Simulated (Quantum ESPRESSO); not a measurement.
# InP: gap against volume, fitted and tested on a withheld row

The database entry behind the starting cell differs from later determinations by our own check (0.1 to 0.3 % short, probably kX units), so it need not match the best structure at ambient conditions.

System: InP, 1 In and 1 P in the cell, space group F-43m. From the study “InP: band edges against volume”.

Method: DFT PBEsol, scalar-relativistic, plane waves, GBRV ultrasoft pseudopotentials (Quantum ESPRESSO 7.5). Settings shared by all rows: cutoff 40 Ry, 8×8×8 k-mesh, Gaussian occupations, smearing width 0.001 Ry, 17 bands. A parabola through the 5 volumes nearest rest with the conduction minimum at Γ gives dE_g/dlnV = -5.27 eV at V/V0 = 1, and the pressures give a bulk modulus of 69 GPa there, so the gap moves by 76 meV/GPa. Semilocal functionals usually give gaps that are too small, and light masses that are too light along with them. Spin–orbit coupling is left out, which can shift and split bands of the heavier elements.

Each row is one run; the cell is scaled evenly and the fractional positions agree within 0.0002.

Results; the value marked ? is withheld (times on 4 MPI ranks of Arm Neoverse V2, shared host):

```
volume (Å³/atom)  gap (eV)   time
          22.125         ?   11 s
          22.879    1.0857  7.2 s
          23.634    0.9197  7.5 s
          24.136    0.8104  7.5 s
          24.639    0.7024  7.8 s
          25.142    0.5960   12 s
          25.645    0.4913  7.5 s
          26.148    0.3884    8 s
          26.651    0.2873   12 s
```

**Question.** Fit the rows given and predict the gap at volume = 22.125 Å³/atom.

**Law.** While the same band edges bound the gap, it moves smoothly with the deformation; a parabola in u = ln(V/24.639) holds the slope and its change. In symbols, E_g = c0 + c1 u + c2 u², with gap in eV.

**Fit.** Least squares on 8 rows gives c0 = 0.702417, c1 = -5.23427 and c2 = -0.761579.

```
volume (Å³/atom)          u  computed      fit  computed − fit
          22.879  -0.074111    1.0857  1.08615        -0.00045
          23.634  -0.041644    0.9197  0.91907         0.00063
          24.136  -0.020626    0.8104  0.81006         0.00034
          24.639          0    0.7024  0.70242        -0.00002
          25.142   0.020209    0.5960  0.59633        -0.00033
          25.645   0.040018    0.4913  0.49173        -0.00043
          26.148   0.059442    0.3884  0.38859        -0.00019
          26.651   0.078496    0.2873  0.28685         0.00045
```

The slope at u = 0 is -5.23 eV per unit of ln V, the volume deformation potential of the gap.

**Prediction.** At volume = 22.125 Å³/atom, u = -0.10762, so the law predicts 1.25692 eV. The computed value is 1.2534 eV, 0.00352 below the prediction (0.3 % of it). The row lies beyond the fitted rows, so this is an extrapolation. The miss is 8.9 times the rms residual of the fit, 0.00039.

[Launcher and loader lines and one remark on files are left out of these logs.]

[Logs are printed without paths, hosts, clocks, repeated set-up lines and the standing remarks that a program may print on its own settings, such as how far it seeks lower states.]

[Hosts, paths, dates, database ids (printed as entryN), source tags and the programs' standing remarks are cut or masked in the printed files.]
